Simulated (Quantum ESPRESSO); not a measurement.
# MnN: parallel and opposed starts, part 2 of 3

Wanted: the moments of MnN and the energy of each order that was tried.

Quantum ESPRESSO 7.5; PBEsol with U = 3.2 eV on Mn d (ortho-atomic projectors); plane waves with PseudoDojo 0.4.1 SR PBEsol standard potentials, no spin-orbit coupling.

So far: The structure; Start 1: ferro ++.

**3. Start 2: antiferro +−**

pw.py

```python
from ase import Atoms
from ase.calculators.espresso import Espresso, EspressoProfile

atoms = Atoms(['Mn', 'Mn', 'N', 'N'],
    cell=[[2.9507625, 0.0, 0.0],
         [-1.47538125, 2.55543528, 0.0],
         [0.0, 0.0, 5.279154]],
    scaled_positions=[[0.66666667, 0.33333333, 0.987772],
         [0.33333333, 0.66666667, 0.487772],
         [0.66666667, 0.33333333, 0.634228],
         [0.33333333, 0.66666667, 0.134228]],
    pbc=True,
    magmoms=[4.5, -4.5, 0.0, 0.0])
input_data = {
    'control': {'calculation': 'scf', 'prefix': 'pwscf', 'outdir': './tmp', 'disk_io': 'nowf'},
    'system': {'ecutwfc': 58.0, 'nbnd': 28, 'occupations': 'smearing', 'smearing': 'fd', 'degauss': 0.00734986, 'nspin': 2},
    'electrons': {'conv_thr': 8e-09, 'electron_maxstep': 150, 'mixing_beta': 0.3},
}
atoms.calc = Espresso(
    profile=EspressoProfile(command='mpirun -n 2 pw.x -nk 2', pseudo_dir='pseudo'),
    pseudopotentials={'N': 'N.upf', 'Mn': 'Mn.upf'},
    input_data=input_data,
    kpts=(8, 8, 4),
    koffset=(0, 0, 0),
    additional_cards=['HUBBARD {ortho-atomic}', 'U Mn-3d 3.2000', 'U Mn1-3d 3.2000'])
energy = atoms.get_potential_energy(force_consistent=True)
print(f'free energy: {energy:.6f} eV')
print('site moments (muB):', atoms.get_magnetic_moments().round(3))
```

espresso.pwi

```
&CONTROL
   calculation      = 'scf'
   outdir           = './tmp'
   prefix           = 'pwscf'
   disk_io          = 'nowf'
   pseudo_dir       = 'pseudo'
/
&SYSTEM
   nbnd             = 28
   ecutwfc          = 58.0
   occupations      = 'smearing'
   degauss          = 0.00734986
   smearing         = 'fd'
   nspin            = 2
   starting_magnetization(1) = 4.5
   starting_magnetization(2) = -4.5
   starting_magnetization(3) = 0.0
   ntyp             = 3
   nat              = 4
   ibrav            = 0
/
&ELECTRONS
   electron_maxstep = 150
   conv_thr         = 8e-09
   mixing_beta      = 0.3
/
&IONS
/
&CELL
/
&FCP
/
&RISM
/
ATOMIC_SPECIES
Mn  54.938044 Mn.upf
Mn1 54.938044 Mn.upf
N  14.007 N.upf

K_POINTS automatic
8 8 4  0 0 0

CELL_PARAMETERS angstrom
2.95076250000000 0.00000000000000 0.00000000000000
-1.47538125000000 2.55543528000000 0.00000000000000
0.00000000000000 0.00000000000000 5.27915400000000

ATOMIC_POSITIONS angstrom
Mn  1.4753812648 0.8518117515 5.2146005049  
Mn1 -0.0000000148 1.7036235285 2.5750235049  
N  1.4753812648 0.8518117515 3.3481872831  
N  -0.0000000148 1.7036235285 0.7086102831  

HUBBARD {ortho-atomic}
U Mn-3d 3.2000
U Mn1-3d 3.2000
```

Command:

```sh
$ OMP_NUM_THREADS=1 python3 pw.py > pw.log
```

Log:

```text
[banner, memory and clock lines left out]
AssertionError: ((2, 0), 35)
(pw.x finished, but the reader of ASE stopped at the Hubbard occupations in its output; the numbers below come from pw.x itself.)

--- espresso.pwo ---
Program PWSCF v.7.5 starts

Warning: card &CELL ignored
Warning: card &FCP ignored
Warning: card &RISM ignored

     Message from routine setup:
     using ibrav=0 with symmetry is DISCOURAGED, use correct ibrav instead

     bravais-lattice index     =            0
     lattice parameter (alat)  =       5.5761  a.u.
     unit-cell volume          =     268.6334 (a.u.)^3
     number of atoms/cell      =            4
     number of atomic types    =            3
     number of electrons       =        40.00
     number of Kohn-Sham states=           28
     kinetic-energy cutoff     =      58.0000  Ry
     charge density cutoff     =     232.0000  Ry
     scf convergence threshold =      8.0E-09
     mixing beta               =       0.3000
     number of iterations used =            8  plain     mixing
     Exchange-correlation= PBESOL
                           (   1   4  10   8   0   0   0)
     Hubbard projectors: ortho-atomic
     Hubbard parameters of DFT+U (Dudarev formulation) in eV:
     U(Mn-3d) =  3.2000
     U(Mn1-3d) =  3.2000

     Internal variables: lda_plus_u =T, lda_plus_u_kind = 0

     Internal variables: orbital_resolved =F, hub_pot_fix =F, apply_U = F

     celldm(1)=   5.576133  celldm(2)=   0.000000  celldm(3)=   0.000000
     celldm(4)=   0.000000  celldm(5)=   0.000000  celldm(6)=   0.000000

     crystal axes: (cart. coord. in units of alat)
               a(1) = (   1.000000   0.000000   0.000000 )
               a(2) = (  -0.500000   0.866025   0.000000 )
               a(3) = (   0.000000   0.000000   1.789081 )

     reciprocal axes: (cart. coord. in units 2 pi/alat)
               b(1) = (  1.000000  0.577350 -0.000000 )
               b(2) = (  0.000000  1.154701  0.000000 )
               b(3) = (  0.000000 -0.000000  0.558946 )

     PseudoPot. # 1 for Mn read from file:
     Mn.upf
     Pseudo is Norm-conserving + core correction, Zval = 15.0

     PseudoPot. # 2 for Mn read from file:
     Mn.upf
     Pseudo is Norm-conserving + core correction, Zval = 15.0

     PseudoPot. # 3 for N  read from file:
     N.upf
     Pseudo is Norm-conserving + core correction, Zval =  5.0

     atomic species   valence    mass     pseudopotential
     Mn               15.00    54.93804     Mn( 1.00)
     Mn1              15.00    54.93804     Mn( 1.00)
     N                 5.00    14.00700     N ( 1.00)

     Starting magnetic structure
     atomic species   magnetization
     Mn              0.300
     Mn1            -0.300
     N               0.000

      6 Sym. Ops. (no inversion) found

   Cartesian axes

     site n.     atom                  positions (alat units)
         1        Mn     tau(   1) = (   0.5000000   0.2886751   1.7672044  )
         2        Mn1    tau(   2) = (  -0.0000000   0.5773503   0.8726638  )
         3        N      tau(   3) = (   0.5000000   0.2886751   1.1346855  )
         4        N      tau(   4) = (  -0.0000000   0.5773503   0.2401448  )

     number of k points=    35  Fermi-Dirac smearing, width (Ry)=  0.0073
                       cart. coord. in units 2pi/alat
        k(    1) = (   0.0000000   0.0000000   0.0000000), wk =   0.0039062
        k(    2) = (   0.0000000   0.0000000   0.1397365), wk =   0.0078125
        k(    3) = (   0.0000000   0.0000000  -0.2794730), wk =   0.0039062
        k(    4) = (   0.0000000   0.1443376   0.0000000), wk =   0.0234375
        k(    5) = (   0.0000000   0.1443376   0.1397365), wk =   0.0234375
        [... 30 further k-points ...]

     Dense  grid:    16183 G-vectors     FFT dimensions: (  27,  27,  50)

     Generating pointlists ...
     new r_m :   0.2609 (alat units)  1.4549 (a.u.) for type    1
     new r_m :   0.2609 (alat units)  1.4549 (a.u.) for type    2
     new r_m :   0.2609 (alat units)  1.4549 (a.u.) for type    3

     Initial potential from superposition of free atoms

     starting charge      39.9990, renormalised to      40.0000

     STARTING HUBBARD OCCUPATIONS:

     =================== HUBBARD OCCUPATIONS ===================
     ------------------------ ATOM    1 ------------------------
     Tr[ns(  1)] (up, down, total) =   5.00000  0.00000  5.00000
     Atomic magnetic moment for atom   1 =   5.00000
     [... lines left out ...]
     ------------------------ ATOM    2 ------------------------
     Tr[ns(  2)] (up, down, total) =   0.00000  5.00000  5.00000
     Atomic magnetic moment for atom   2 =  -5.00000
     [... lines left out ...]
     Number of occupied Hubbard levels =   10.0000

     Atomic wfc used for Hubbard projectors are orthogonalized

     Starting wfcs are   28 randomized atomic wfcs

     Self-consistent Calculation

     iteration #  1     ecut=    58.00 Ry     beta= 0.30
     Davidson diagonalization with overlap
     ethr =  1.00E-02,  avg # of iterations =  4.1

     =================== HUBBARD OCCUPATIONS ===================
     ------------------------ ATOM    1 ------------------------
     Tr[ns(  1)] (up, down, total) =   4.30949  0.51545  4.82494
     Atomic magnetic moment for atom   1 =   3.79404
     [... lines left out ...]
     ------------------------ ATOM    2 ------------------------
     Tr[ns(  2)] (up, down, total) =   0.51546  4.30940  4.82487
     Atomic magnetic moment for atom   2 =  -3.79394
     [... lines left out ...]
     Number of occupied Hubbard levels =    9.6498

     total energy              =    -475.49990079 Ry
     estimated scf accuracy    <       1.45217069 Ry

     total magnetization       =     0.00 Bohr mag/cell
     absolute magnetization    =     7.87 Bohr mag/cell

     iteration #  2     ecut=    58.00 Ry     beta= 0.30
     Davidson diagonalization with overlap
     ethr =  3.63E-03,  avg # of iterations =  2.0

     total energy              =    -475.78595901 Ry
     estimated scf accuracy    <       0.17115965 Ry

     total magnetization       =    -0.00 Bohr mag/cell
     absolute magnetization    =     7.60 Bohr mag/cell

     [... further iterations left out ...]

     iteration # 13     ecut=    58.00 Ry     beta= 0.30
     Davidson diagonalization with overlap
     ethr =  2.24E-10,  avg # of iterations =  1.9

     total energy              =    -475.82024497 Ry
     estimated scf accuracy    <       0.00000001 Ry

     total magnetization       =    -0.00 Bohr mag/cell
     absolute magnetization    =     7.44 Bohr mag/cell

     iteration # 14     ecut=    58.00 Ry     beta= 0.30
     Davidson diagonalization with overlap
     ethr =  3.12E-11,  avg # of iterations =  2.0

     Magnetic moment per site  (integrated on atomic sphere of radius R)
     atom   1 (R=0.261)  charge= 11.7235  magn=  2.8673
     atom   2 (R=0.261)  charge= 11.7235  magn= -2.8673
     atom   3 (R=0.261)  charge=  4.0634  magn=  0.1561
     atom   4 (R=0.261)  charge=  4.0634  magn= -0.1561

     End of self-consistent calculation

     =================== HUBBARD OCCUPATIONS ===================
     ------------------------ ATOM    1 ------------------------
     Tr[ns(  1)] (up, down, total) =   4.43001  0.94941  5.37942
     Atomic magnetic moment for atom   1 =   3.48060
     [... lines left out ...]
     ------------------------ ATOM    2 ------------------------
     Tr[ns(  2)] (up, down, total) =   0.94941  4.43001  5.37942
     Atomic magnetic moment for atom   2 =  -3.48060
     [... lines left out ...]
     Number of occupied Hubbard levels =   10.7588

     [... lines left out ...]
     the Fermi energy is    14.7043 ev

!    total energy              =    -475.82024498 Ry
     estimated scf accuracy    <          3.5E-09 Ry
     smearing contrib. (-TS)   =      -0.00444657 Ry
     internal energy E=F+TS    =    -475.81579841 Ry

     The total energy is F=E-TS. E is the sum of the following terms:
     one-electron contribution =    -203.15736620 Ry
     hartree contribution      =     123.52328203 Ry
     xc contribution           =     -84.74079462 Ry
     ewald contribution        =    -311.72821522 Ry
     Hubbard energy            =       0.28729561 Ry

     total magnetization       =     0.00 Bohr mag/cell
     absolute magnetization    =     7.44 Bohr mag/cell

     convergence has been achieved in  14 iterations
```

Elapsed: 43 s, on 2 MPI ranks of Arm Neoverse V1, shared host; peak memory 0.29 GiB.

Spin moment in the atom's sphere by atom:

```csv
atom,spin moment in the atom's sphere (μB)
Mn1,2.87
Mn2,-2.87
N3,0.16
N4,-0.16
```

This step gave:

```
smearing term TS       : 0.06050 eV
magnetization          : 0 μB
absolute magnetization : 7.444 μB
final state            : antiferromagnetic
```

**4. Run 3 (antiferro q=(0,1/2,0) +−−+)**

The cell is doubled to 8 atoms to hold this order. The wavevector q is in fractions of the reciprocal vectors of the crystal's primitive cell, as the cells of these inputs are built from it; moments change sign between cells as cos(2π q·R).

pw.py

```python
from ase import Atoms
from ase.calculators.espresso import Espresso, EspressoProfile

atoms = Atoms(['Mn', 'Mn', 'Mn', 'Mn', 'N', 'N', 'N', 'N'],
    cell=[[2.9507625, 0.0, 0.0],
         [-2.9507625, 5.11087057, 0.0],
         [0.0, 0.0, 5.279154]],
    scaled_positions=[[0.66666667, 0.16666666, 0.987772],
         [0.66666667, 0.66666667, 0.987772],
         [0.33333333, 0.33333334, 0.487772],
         [0.33333333, 0.83333334, 0.487772],
         [0.66666667, 0.16666666, 0.634228],
         [0.66666667, 0.66666667, 0.634228],
         [0.33333333, 0.33333334, 0.134228],
         [0.33333333, 0.83333334, 0.134228]],
    pbc=True,
    magmoms=[4.5, -4.5, -4.5, 4.5, 0.0, 0.0, 0.0, 0.0])
input_data = {
    'control': {'calculation': 'scf', 'prefix': 'pwscf', 'outdir': './tmp', 'disk_io': 'nowf'},
    'system': {'ecutwfc': 58.0, 'nbnd': 52, 'occupations': 'smearing', 'smearing': 'fd', 'degauss': 0.00734986, 'nspin': 2},
    'electrons': {'conv_thr': 1.6e-08, 'electron_maxstep': 150, 'mixing_beta': 0.3},
}
atoms.calc = Espresso(
    profile=EspressoProfile(command='mpirun -n 2 pw.x -nk 2', pseudo_dir='pseudo'),
    pseudopotentials={'N': 'N.upf', 'Mn': 'Mn.upf'},
    input_data=input_data,
    kpts=(8, 4, 4),
    koffset=(0, 0, 0),
    additional_cards=['HUBBARD {ortho-atomic}', 'U Mn-3d 3.2000', 'U Mn1-3d 3.2000'])
energy = atoms.get_potential_energy(force_consistent=True)
print(f'free energy: {energy:.6f} eV')
print('site moments (muB):', atoms.get_magnetic_moments().round(3))
```

Command:

```sh
$ OMP_NUM_THREADS=1 python3 pw.py > pw.log
```

Log:

```text
     [... lines left out ...]
AssertionError: ((2, 0), 39)
(pw.x finished, but the reader of ASE stopped at the Hubbard occupations in its output; the numbers below come from pw.x itself.)
--- espresso.pwo ---
Program PWSCF v.7.5 starts
     [... lines left out ...]
     number of atoms/cell      =            8
     [... lines left out ...]
     number of electrons       =        80.00
     number of Kohn-Sham states=           52
     kinetic-energy cutoff     =      58.0000  Ry
     charge density cutoff     =     232.0000  Ry
     scf convergence threshold =      1.6E-08
     [... lines left out ...]
      4 Sym. Ops. (no inversion) found ( 2 have fractional translation)
     [... lines left out ...]
     number of k points=    39  Fermi-Dirac smearing, width (Ry)=  0.0073
     [... lines left out ...]
     iteration # 14     ecut=    58.00 Ry     beta= 0.30
     [... lines left out ...]
     Magnetic moment per site  (integrated on atomic sphere of radius R)
     atom   1 (R=0.261)  charge= 11.7130  magn=  2.7081
     atom   2 (R=0.261)  charge= 11.7130  magn= -2.7081
     atom   3 (R=0.261)  charge= 11.7130  magn= -2.7081
     atom   4 (R=0.261)  charge= 11.7130  magn=  2.7081
     atom   5 (R=0.261)  charge=  4.0525  magn=  0.0415
     atom   6 (R=0.261)  charge=  4.0525  magn= -0.0415
     atom   7 (R=0.261)  charge=  4.0525  magn= -0.0415
     atom   8 (R=0.261)  charge=  4.0525  magn=  0.0415
     [... lines left out ...]
     Tr[ns(  1)] (up, down, total) =   4.34914  1.06995  5.41908
     [... lines left out ...]
     Tr[ns(  2)] (up, down, total) =   1.06995  4.34912  5.41907
     [... lines left out ...]
     Tr[ns(  3)] (up, down, total) =   1.06995  4.34912  5.41907
     [... lines left out ...]
     Tr[ns(  4)] (up, down, total) =   4.34914  1.06995  5.41908
     [... lines left out ...]
     the Fermi energy is    14.3309 ev
!    total energy              =    -951.64513388 Ry
     estimated scf accuracy    <       0.00000001 Ry
     smearing contrib. (-TS)   =      -0.01112273 Ry
     [... lines left out ...]
     total magnetization       =     0.00 Bohr mag/cell
     absolute magnetization    =    13.83 Bohr mag/cell
     convergence has been achieved in  14 iterations
```

Wall time 3.6 min (2 MPI ranks); peak memory 0.61 GiB.

Spin moment in the atom's sphere by atom:

```csv
atom,spin moment in the atom's sphere (μB)
Mn1,2.71
Mn2,-2.71
Mn3,-2.71
Mn4,2.71
N5,0.04
N6,-0.04
N7,-0.04
N8,0.04
```

This step gave:

* smearing term TS: 0.1513 eV
* magnetization: 0 μB
* absolute magnetization: 13.83 μB
* final state: antiferromagnetic

**5. Start 4: antiferro q=(0,1/2,1/2) +−+−**

The cell is doubled to 8 atoms to hold this order.

pw.py, as its differences from that of step 4:

```diff
@@ -6,13 +6,13 @@
          [-2.9507625, 5.11087057, 0.0],
-         [0.0, 0.0, 5.279154]],
-    scaled_positions=[[0.66666667, 0.16666666, 0.987772],
-         [0.66666667, 0.66666667, 0.987772],
-         [0.33333333, 0.33333334, 0.487772],
-         [0.33333333, 0.83333334, 0.487772],
-         [0.66666667, 0.16666666, 0.634228],
-         [0.66666667, 0.66666667, 0.634228],
-         [0.33333333, 0.33333334, 0.134228],
-         [0.33333333, 0.83333334, 0.134228]],
+         [-1.47538125, 2.55543528, 5.279154]],
+    scaled_positions=[[0.66666667, 0.67278066, 0.987772],
+         [0.66666667, 0.17278066, 0.987772],
+         [0.33333333, 0.08944734, 0.487772],
+         [0.33333333, 0.58944734, 0.487772],
+         [0.66666667, 0.84955266, 0.634228],
+         [0.66666667, 0.34955266, 0.634228],
+         [0.33333333, 0.26621934, 0.134228],
+         [0.33333333, 0.76621934, 0.134228]],
     pbc=True,
-    magmoms=[4.5, -4.5, -4.5, 4.5, 0.0, 0.0, 0.0, 0.0])
+    magmoms=[4.5, -4.5, 4.5, -4.5, 0.0, 0.0, 0.0, 0.0])
 input_data = {
```

Command:

```sh
$ OMP_NUM_THREADS=1 python3 pw.py > pw.log
```

Log:

```text
     [... lines left out ...]
AssertionError: ((2, 0), 56)
(pw.x finished, but the reader of ASE stopped at the Hubbard occupations in its output; the numbers below come from pw.x itself.)
--- espresso.pwo ---
Program PWSCF v.7.5 starts
     [... lines left out ...]
     number of atoms/cell      =            8
     [... lines left out ...]
     number of electrons       =        80.00
     number of Kohn-Sham states=           52
     kinetic-energy cutoff     =      58.0000  Ry
     charge density cutoff     =     232.0000  Ry
     scf convergence threshold =      1.6E-08
     [... lines left out ...]
      2 Sym. Ops. (no inversion) found
     [... lines left out ...]
     number of k points=    56  Fermi-Dirac smearing, width (Ry)=  0.0073
     [... lines left out ...]
     iteration # 17     ecut=    58.00 Ry     beta= 0.30
     [... lines left out ...]
     Magnetic moment per site  (integrated on atomic sphere of radius R)
     atom   1 (R=0.261)  charge= 11.7114  magn=  2.7599
     atom   2 (R=0.261)  charge= 11.7114  magn= -2.7599
     atom   3 (R=0.261)  charge= 11.7166  magn=  2.7643
     atom   4 (R=0.261)  charge= 11.7166  magn= -2.7643
     atom   5 (R=0.261)  charge=  4.0511  magn= -0.1650
     atom   6 (R=0.261)  charge=  4.0511  magn=  0.1650
     atom   7 (R=0.261)  charge=  4.0558  magn=  0.0080
     atom   8 (R=0.261)  charge=  4.0558  magn= -0.0080
     [... lines left out ...]
     Tr[ns(  1)] (up, down, total) =   4.37267  1.02924  5.40191
     [... lines left out ...]
     Tr[ns(  2)] (up, down, total) =   1.02924  4.37267  5.40191
     [... lines left out ...]
     Tr[ns(  3)] (up, down, total) =   4.38168  1.03139  5.41307
     [... lines left out ...]
     Tr[ns(  4)] (up, down, total) =   1.03139  4.38167  5.41306
     [... lines left out ...]
     the Fermi energy is    14.3570 ev
!    total energy              =    -951.66029389 Ry
     estimated scf accuracy    <       0.00000001 Ry
     smearing contrib. (-TS)   =      -0.01102345 Ry
     [... lines left out ...]
     total magnetization       =     0.00 Bohr mag/cell
     absolute magnetization    =    14.21 Bohr mag/cell
     convergence has been achieved in  17 iterations
```

Elapsed: 6.5 min, on 2 MPI ranks; peak memory 0.78 GiB.

Numbers from this step:

```yaml
smearing_term_ts: 0.1500 eV
magnetization: 0 μB
absolute_magnetization: 14.21 μB
final_state: antiferromagnetic
largest_moment: 2.764 μB
```

(Part 2 of 3 ends here.)

[Logs and program files are shortened in this print: banners, set-up blocks, solver, clock and traceback lines can be left out without a mark of their own.]

[Logs are printed without paths, hosts, clocks, repeated set-up lines and the standing remarks that a program may print on its own settings, such as how far it seeks lower states.]

[Hosts, paths, dates, database ids (printed as entryN), source tags and the programs' standing remarks are cut or masked in the printed files.]

[Where a cell is said to come from a database of computed structures, the database is the Materials Project.]
